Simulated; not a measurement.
# From LDA to G0W0: WO3 (P6/mmm)

How far does one-shot GW move the LDA gap of WO3 (P6/mmm)?

Calculated with an electronic-structure code; LDA, then G0W0 on it, plane waves, PAW.

Most raw output is cut from this account.

## 1. The structure

It takes space group P6/mmm (No. 191, hexagonal). Conventional cell: a = 7.298 Å, b = 7.298 Å, c = 3.899 Å, α = 90.00°, β = 90.00°, γ = 120.00°. W has 6 O at 1.89 to 1.95 Å nearest. Nearest to O lie 2 W at 1.95 Å. Nearest to O lie 2 W at 1.89 Å. Farther neighbours and most contacts between anions are not listed.

Structure file:

```cif
data_structure
_symmetry_space_group_name_H-M 'P 1'
_symmetry_Int_Tables_number 1
_cell_length_a 7.2980
_cell_length_b 7.2980
_cell_length_c 3.8990
_cell_angle_alpha 90.000
_cell_angle_beta 90.000
_cell_angle_gamma 120.000
_cell_volume 179.84
loop_
_atom_site_label
_atom_site_type_symbol
_atom_site_fract_x
_atom_site_fract_y
_atom_site_fract_z
_atom_site_occupancy
W1 W 0.50000 0.00000 0.00000 1
W2 W 0.50000 0.50000 0.00000 1
W3 W 0.00000 0.50000 0.00000 1
O4 O 0.50000 0.00000 0.50000 1
O5 O 0.50000 0.50000 0.50000 1
O6 O 0.00000 0.50000 0.50000 1
O7 O 0.21200 0.42400 0.00000 1
O8 O 0.78800 0.21200 0.00000 1
O9 O 0.57600 0.78800 0.00000 1
O10 O 0.78800 0.57600 0.00000 1
O11 O 0.21200 0.78800 0.00000 1
O12 O 0.42400 0.21200 0.00000 1
```

The cell and positions come from the Crystallography Open Database and are kept as given unless a step says otherwise. Spin-orbit coupling is left out unless a step names it. The default PAW set here is soft_2. Its files were made with PBE.

## 2. Bands along the symmetry lines

Levels along a band path and on the mesh show where this functional puts the band edges.

This step: DFT, LDA, plane waves, PAW.

File input.yaml:

```yaml
crystal:
  lattice:
    - [7.298, 0.0, 0.0]
    - [-3.649, 6.3202533968, 0.0]
    - [0.0, 0.0, 3.899]
  atoms:
    - { symbol: W, position: [0.5, 0.0, 0.0] }
    - { symbol: W, position: [0.5, 0.5, 0.0] }
    - { symbol: W, position: [0.0, 0.5, 0.0] }
    - { symbol: O, position: [0.5, 0.0, 0.5] }
    - { symbol: O, position: [0.5, 0.5, 0.5] }
    - { symbol: O, position: [0.0, 0.5, 0.5] }
    - { symbol: O, position: [0.212, 0.424, 0.0] }
    - { symbol: O, position: [0.788, 0.212, 0.0] }
    - { symbol: O, position: [0.576, 0.788, 0.0] }
    - { symbol: O, position: [0.788, 0.576, 0.0] }
    - { symbol: O, position: [0.212, 0.788, 0.0] }
    - { symbol: O, position: [0.424, 0.212, 0.0] }
kpoints:
  mp_grid: { grid: [6, 6, 6] }
  band_path:
    path:
      - [[0.0, 0.0, 0.0], [0.5, 0.0, 0.0], [0.33333333, 0.33333333, 0.0], [0.0, 0.0, 0.0], [0.0, 0.0, 0.5], [0.5, 0.0, 0.5], [0.33333333, 0.33333333, 0.5], [0.0, 0.0, 0.5]]
      - [[0.5, 0.0, 0.5], [0.5, 0.0, 0.0]]
      - [[0.33333333, 0.33333333, 0.5], [0.33333333, 0.33333333, 0.0]]
    npoints: 10
hamiltonian:
  xc: lda
scf:
  occupations: { method: fermi_dirac, width: 0.02 }
  n_extra_bands: 8
output:
  eigenvalues: true
```

Command:

```console
> dft run input.yaml --threads 16 --pin off --max-ram 82944MiB --backend cuda --events-out ev --progress --plain --runs-dir out --devices 1 --max-vram 78GiB
```

It took 1.6 s on 1 × NVIDIA GB200 (shared by 2 runs) with 16 threads of Arm Neoverse V2, shared host; peak memory 1.1 GiB; 2.6 s of CPU time.

Numbers from this step:

```yaml
filled_bands: 48
gap: 0.5146 eV
valence_top_at: A
conduction_bottom_at: Γ
least_direct_gap: 1.402 eV
```

Over mesh and path the gap is 0.515 eV, from k = (0.000, 0.000, 0.500) to k = Γ. The least direct gap found is 1.402 eV, at k = Γ.

Electronic bands along the path, in eV, zero at the top of the highest nominally filled band:

| point | band 45 | band 46 | band 47 | band 48 | band 49 | band 50 | band 51 | band 52 |
| --- | --- | --- | --- | --- | --- | --- | --- | --- |
| Γ | -1.08 | -0.93 | -0.89 | -0.89 | 0.51 | 0.63 | 0.63 | 2.39 |
| halfway | -1.16 | -1.01 | -1.01 | -0.90 | 0.59 | 1.34 | 1.35 | 2.58 |
| M | -1.17 | -0.91 | -0.87 | -0.82 | 0.59 | 2.52 | 2.59 | 2.60 |
| halfway | -1.22 | -1.09 | -0.94 | -0.73 | 0.97 | 2.12 | 2.26 | 2.50 |
| K | -1.31 | -1.08 | -1.08 | -0.67 | 1.69 | 1.69 | 1.89 | 2.41 |
| halfway | -1.24 | -1.06 | -1.04 | -0.88 | 0.92 | 1.03 | 1.76 | 2.56 |
| Γ | -1.08 | -0.93 | -0.89 | -0.89 | 0.51 | 0.63 | 0.63 | 2.39 |
| halfway | -1.30 | -0.66 | -0.59 | -0.59 | 2.39 | 2.40 | 2.40 | 2.46 |
| A | -1.29 | -0.08 | 0.00 | 0.00 | 2.42 | 2.42 | 3.73 | 3.78 |
| halfway | -1.16 | -0.18 | -0.11 | -0.02 | 2.60 | 2.85 | 3.76 | 3.89 |
| L | -0.59 | -0.54 | -0.44 | -0.03 | 2.63 | 3.51 | 3.76 | 4.14 |
| halfway | -0.69 | -0.44 | -0.33 | -0.08 | 2.54 | 3.68 | 3.82 | 4.10 |
| H | -0.84 | -0.31 | -0.22 | -0.22 | 2.47 | 3.96 | 3.96 | 3.99 |
| halfway | -1.05 | -0.25 | -0.08 | -0.06 | 2.59 | 3.00 | 3.80 | 3.85 |
| A | -1.29 | -0.08 | 0.00 | 0.00 | 2.42 | 2.42 | 3.73 | 3.78 |
| jump to L | -0.59 | -0.54 | -0.44 | -0.03 | 2.63 | 3.51 | 3.76 | 4.14 |
| halfway | -0.77 | -0.67 | -0.64 | -0.64 | 2.44 | 2.62 | 3.23 | 3.34 |
| M | -1.17 | -0.91 | -0.87 | -0.82 | 0.59 | 2.52 | 2.59 | 2.60 |
| jump to H | -0.84 | -0.31 | -0.22 | -0.22 | 2.47 | 3.96 | 3.96 | 3.99 |
| halfway | -0.70 | -0.68 | -0.63 | -0.63 | 2.44 | 2.78 | 2.78 | 2.97 |
| K | -1.31 | -1.08 | -1.08 | -0.67 | 1.69 | 1.69 | 1.89 | 2.41 |

## 3. G0W0 on the 6×6×6 mesh

G0W0 replaces the xc potential by a self-energy built once from the orbitals of the start. Levels are corrected in the window of bands that the input names, at points of the mesh.

This step: G0W0 on LDA, plane waves, PAW.

input.yaml, as its differences from that of step 2:

```diff
@@ -20,14 +20,12 @@
   mp_grid: { grid: [6, 6, 6] }
-  band_path:
-    path:
-      - [[0.0, 0.0, 0.0], [0.5, 0.0, 0.0], [0.33333333, 0.33333333, 0.0], [0.0, 0.0, 0.0], [0.0, 0.0, 0.5], [0.5, 0.0, 0.5], [0.33333333, 0.33333333, 0.5], [0.0, 0.0, 0.5]]
-      - [[0.5, 0.0, 0.5], [0.5, 0.0, 0.0]]
-      - [[0.33333333, 0.33333333, 0.5], [0.33333333, 0.33333333, 0.0]]
-    npoints: 10
 hamiltonian:
   xc: lda
+  pseudopotentials: { kind: paw, source: dft }
 scf:
-  occupations: { method: fermi_dirac, width: 0.02 }
-  n_extra_bands: 8
-output:
-  eigenvalues: true
+  occupations: { method: fixed }
+gw:
+  n_empty_bands: 1242
+  ecut_chi: 210.0
+  qp_bands: [v4, c4]
+  qp_kpoints: band_edges
+  screening: { model: contour_deformation }
```

Wall time 15 min (1 × NVIDIA GB200 (shared by 2 runs) with 16 threads); peak memory 17 GiB.

Numbers from this step:

```yaml
bands_summed: 1311
rpa_eps_infinity_on_this_mesh_eigenvalues: 7.298, 7.298, 10.91
plane_waves_in_the_screening_matrix: 1275
q_points_in_the_mesh: 216
g0w0_gap_over_the_corrected_points: 1.374 eV
k_of_the_valence_top: 0, 0, -0.5
k_of_the_conduction_bottom: 0, 0, 0
starting_gap_on_the_mesh: 0.5204 eV
z_at_the_valence_top: 0.6724
z_at_the_conduction_bottom: 0.7590
least_direct_g0w0_gap_over_the_corrected_points: 2.262 eV
```

Over 21 of 28 irreducible mesh points the G0W0 gap is 1.374 eV, from k = (0.000, 0.000, -0.500) to k = Γ. The LDA gap of this run on the mesh is 0.520 eV. The two states that bound the G0W0 gap lie that far apart at the start, so the correction of the gap is 1.374 − 0.520 = +0.854 eV. The start of this run differs from the step before in files (soft_2 PAW and hard PAW) and plane-wave cutoff (420 eV and 930 eV). The program's warnings for this run: metallic iterate.

Labels follow the order of the start: v1 is the top filled band, c1 the lowest empty one; levels that stay degenerate share a row, the window can cut a multiplet, doubted levels are not marked in this list, bands outside the window were not corrected, and the list may be a part of the corrected levels. The levels before and after the correction (eV, zero at the valence-band top of each column):

|  | conduction bottom | valence top |
| --- | --- | --- |
| Kohn-Sham | 0.52 | 0.00 |
| G0W0 | 1.37 | 0.00 |

|  | level | occupation | energy (eV) |
| --- | --- | --- | --- |
| Kohn-Sham | Γ v3 | 2 | -0.931 |
| Kohn-Sham | Γ v2-v1 | 2 | -0.886 |
| Kohn-Sham | Γ c1 | 0 | 0.520 |
| Kohn-Sham | Γ c2-c3 | 0 | 0.641 |
| Kohn-Sham | (0 0 -0.5) v3 | 2 | -0.076 |
| Kohn-Sham | (0 0 -0.5) v2-v1 | 2 | 0.000 |
| Kohn-Sham | (0 0 -0.5) c1-c2 | 0 | 2.427 |
| Kohn-Sham | (0 0 -0.5) c3 | 0 | 3.746 |
| G0W0 | Γ v3 | 2 | -0.925 |
| G0W0 | Γ v2-v1 | 2 | -0.888 |
| G0W0 | Γ c1 | 0 | 1.374 |
| G0W0 | Γ c2-c3 | 0 | 1.505 |
| G0W0 | (0 0 -0.5) v3 | 2 | -0.082 |
| G0W0 | (0 0 -0.5) v2-v1 | 2 | 0.000 |
| G0W0 | (0 0 -0.5) c1-c2 | 0 | 3.348 |
| G0W0 | (0 0 -0.5) c3 | 0 | 4.611 |

The parts of the quasiparticle energy for the two states that bound the G0W0 gap, in eV on the run's own scale (QP = start + Σx + Σc − Vxc, with Σc at the quasiparticle energy):

| edge | k | band | start | Σx | Σc | Vxc | Z | QP |
| --- | --- | --- | --- | --- | --- | --- | --- | --- |
| valence top | (0.000, 0.000, -0.500) | 68 | 5.958 | −26.178 | 4.447 | −21.453 | 0.672 | 5.679 |
| conduction bottom | Γ | 70 | 6.478 | −15.602 | −4.251 | −20.429 | 0.759 | 7.053 |

## 4. Spin-orbit coupling

This run has two-component orbitals with spin-orbit coupling.

This step: DFT, LDA with spin-orbit coupling, plane waves, PAW.

input.yaml, as its differences from that of step 3:

```diff
@@ -20,12 +20,20 @@
   mp_grid: { grid: [6, 6, 6] }
+  band_path:
+    path:
+      - [0.0, 0.0, 0.0]
+      - [0.5, 0.0, 0.0]
+      - [0.33333333, 0.33333333, 0.0]
+      - [0.0, 0.0, 0.5]
+      - [0.5, 0.0, 0.5]
+      - [0.33333333, 0.33333333, 0.5]
+    npoints: 1
 hamiltonian:
   xc: lda
-  pseudopotentials: { kind: paw, source: dft }
 scf:
-  occupations: { method: fixed }
-gw:
-  n_empty_bands: 1242
-  ecut_chi: 210.0
-  qp_bands: [v4, c4]
-  qp_kpoints: band_edges
-  screening: { model: contour_deformation }
+  occupations: { method: fermi_dirac, width: 0.02 }
+  n_extra_bands: 16
+magnetization:
+  noncollinear: true
+  spin_orbit: true
+output:
+  eigenvalues: true
```

Run time: 2.1 s. Hardware: 1 × NVIDIA GB200 (shared by 2 runs) with 16 threads; peak memory 1.3 GiB.

Numbers from this step:

```yaml
gap: 0.4667 eV
valence_top_at: A
conduction_bottom_at: Γ
least_direct_gap: 1.332 eV
```

Over mesh and listed points the gap is 0.467 eV, from k = (0.000, 0.000, 0.500) to k = Γ. The least direct gap found is 1.332 eV, at k = Γ. LDA+SOC against LDA: 0.467 − 0.515 = −0.048 eV, with the same mesh, set of files (read in its fully relativistic form for the spin-orbit run) and cutoff, and both edges at the same k points. The spin-orbit run sees mesh and listed points alone, so its gap is an upper bound: the coupling can move an edge off these points, and the change over the zone, its sign included where it is small, is not known.

## 5. The runs together

Each gap is the least one over the points named; times are wall times on shared hosts, not benchmarks. A G0W0 time includes the run's own self-consistent start. Runs with listed points see these and the mesh alone, so an edge that moves elsewhere is missed. Rows marked * are further runs, not shown as steps, whose inputs differ from the G0W0 step on the same start in the columns given; solver thresholds can differ too. Symmetry makes (0.000, 0.000, 0.500) and (0.000, 0.000, -0.500) one point.

| level | mesh | files, cutoff | bands summed, screening | points | gap (eV) | valence top | conduction bottom | least direct gap (eV) | time |
| --- | --- | --- | --- | --- | --- | --- | --- | --- | --- |
| LDA | 6×6×6 | soft_2 PAW, 420 eV | - | mesh and path | 0.515 | (0.000, 0.000, 0.500) | Γ | 1.402 | 1.6 s |
| LDA+SOC | 6×6×6 | soft_2 PAW, 420 eV | - | mesh and listed points | 0.467 | (0.000, 0.000, 0.500) | Γ | 1.332 | 2.1 s |
| G0W0@LDA* | 6×6×6 | hard PAW, 930 eV | 674, 130 eV | 21 of 28 irreducible mesh points | 1.317 | (0.000, 0.000, -0.500) | Γ | 2.222 | 4 min |
| G0W0@LDA | 6×6×6 | hard PAW, 930 eV | 1311, 210 eV | 21 of 28 irreducible mesh points | 1.374 | (0.000, 0.000, -0.500) | Γ | 2.262 | 15 min |

## 6. Outcome

* LDA gap over mesh and path: 0.515 eV, from k = (0.000, 0.000, 0.500) to k = Γ
* G0W0@LDA gap over 21 of 28 irreducible mesh points: 1.374 eV, from k = (0.000, 0.000, -0.500) to k = Γ
* LDA+SOC gap over mesh and listed points: 0.467 eV
* GW settings: 6×6×6 mesh, 1242 empty bands, screening to 210 eV, hard PAW files
* known limits: finite bands, screening cutoff and k mesh; no spin-orbit coupling in G0W0

What this shows: Over 21 of 28 irreducible mesh points the G0W0 gap is 1.374 eV, from k = (0.000, 0.000, -0.500) to k = Γ. The LDA gap of this run on the mesh is 0.520 eV. The two states that bound the G0W0 gap lie that far apart at the start, so the correction of the gap is 1.374 − 0.520 = +0.854 eV. The valence state moves by 5.679 − 5.958 = −0.279 eV and the conduction state by 7.053 − 6.478 = +0.575 eV, on the run's own scale; with 674 bands the edge states move by −0.038 and +0.758 eV, so the split between the edges depends on the bands and cutoff. Both edges that LDA shows over mesh and path lie at k points where levels were corrected. Levels at other points were not corrected, so a lower G0W0 gap elsewhere in the zone is not ruled out. From 674 bands and 130 eV to 1311 bands and 210 eV the gap moves by 1.374 − 1.317 = +0.057 eV; bands and screening cutoff rise together, so their parts are not told apart. Two runs can't test a law of convergence, so the limit is not known. LDA+SOC against LDA: 0.467 − 0.515 = −0.048 eV, with the same mesh, set of files (read in its fully relativistic form for the spin-orbit run) and cutoff, and both edges at the same k points. The spin-orbit run sees mesh and listed points alone, so its gap is an upper bound: the coupling can move an edge off these points, and the change over the zone, its sign included where it is small, is not known. What spin-orbit coupling does to the G0W0 levels was not computed, so no sum with the G0W0 gap is formed. For the G0W0 step: the program's warnings for this run: metallic iterate. For the further run with 674 bands on the 6×6×6 mesh, the program warns: metallic iterate. The G0W0 runs are scalar-relativistic. No pair of G0W0 runs that differ in the mesh alone is shown (6×6×6 is a supercell whose nearest images lie 23 Å apart), so the error from the mesh is not known here. G0W0 is shown with one set of atomic data (hard PAW), so the error from the files is not known here.

[Paths, hosts, dates, memory and timing lines, banners, echoed tables and standing remarks are left out of the program output.]

[Logs are printed without paths, hosts, clocks, repeated set-up lines and the standing remarks that a program may print on its own settings, such as how far it seeks lower states.]

[Runs of the session that timed out or met a known fault of the program may be left out.]

[Cells called generated may have been cut or substituted from an entry of the Crystallography Open Database or the Materials Project.]

[Hosts, paths, dates, database ids (printed as entryN), source tags and the programs' standing remarks are cut or masked in the printed files.]

[Where an RPA ε∞ is given, it is that of the G0W0 mesh and is not shown converged in it. Names of k-points follow the symmetry that the program found, which can be lower than the space group named. Band edges on a path are those of the sampled points; other points can move an edge, and change direct to indirect where valleys lie close.]

[Hybrid gaps are those of their k-mesh and are not shown converged in it.]
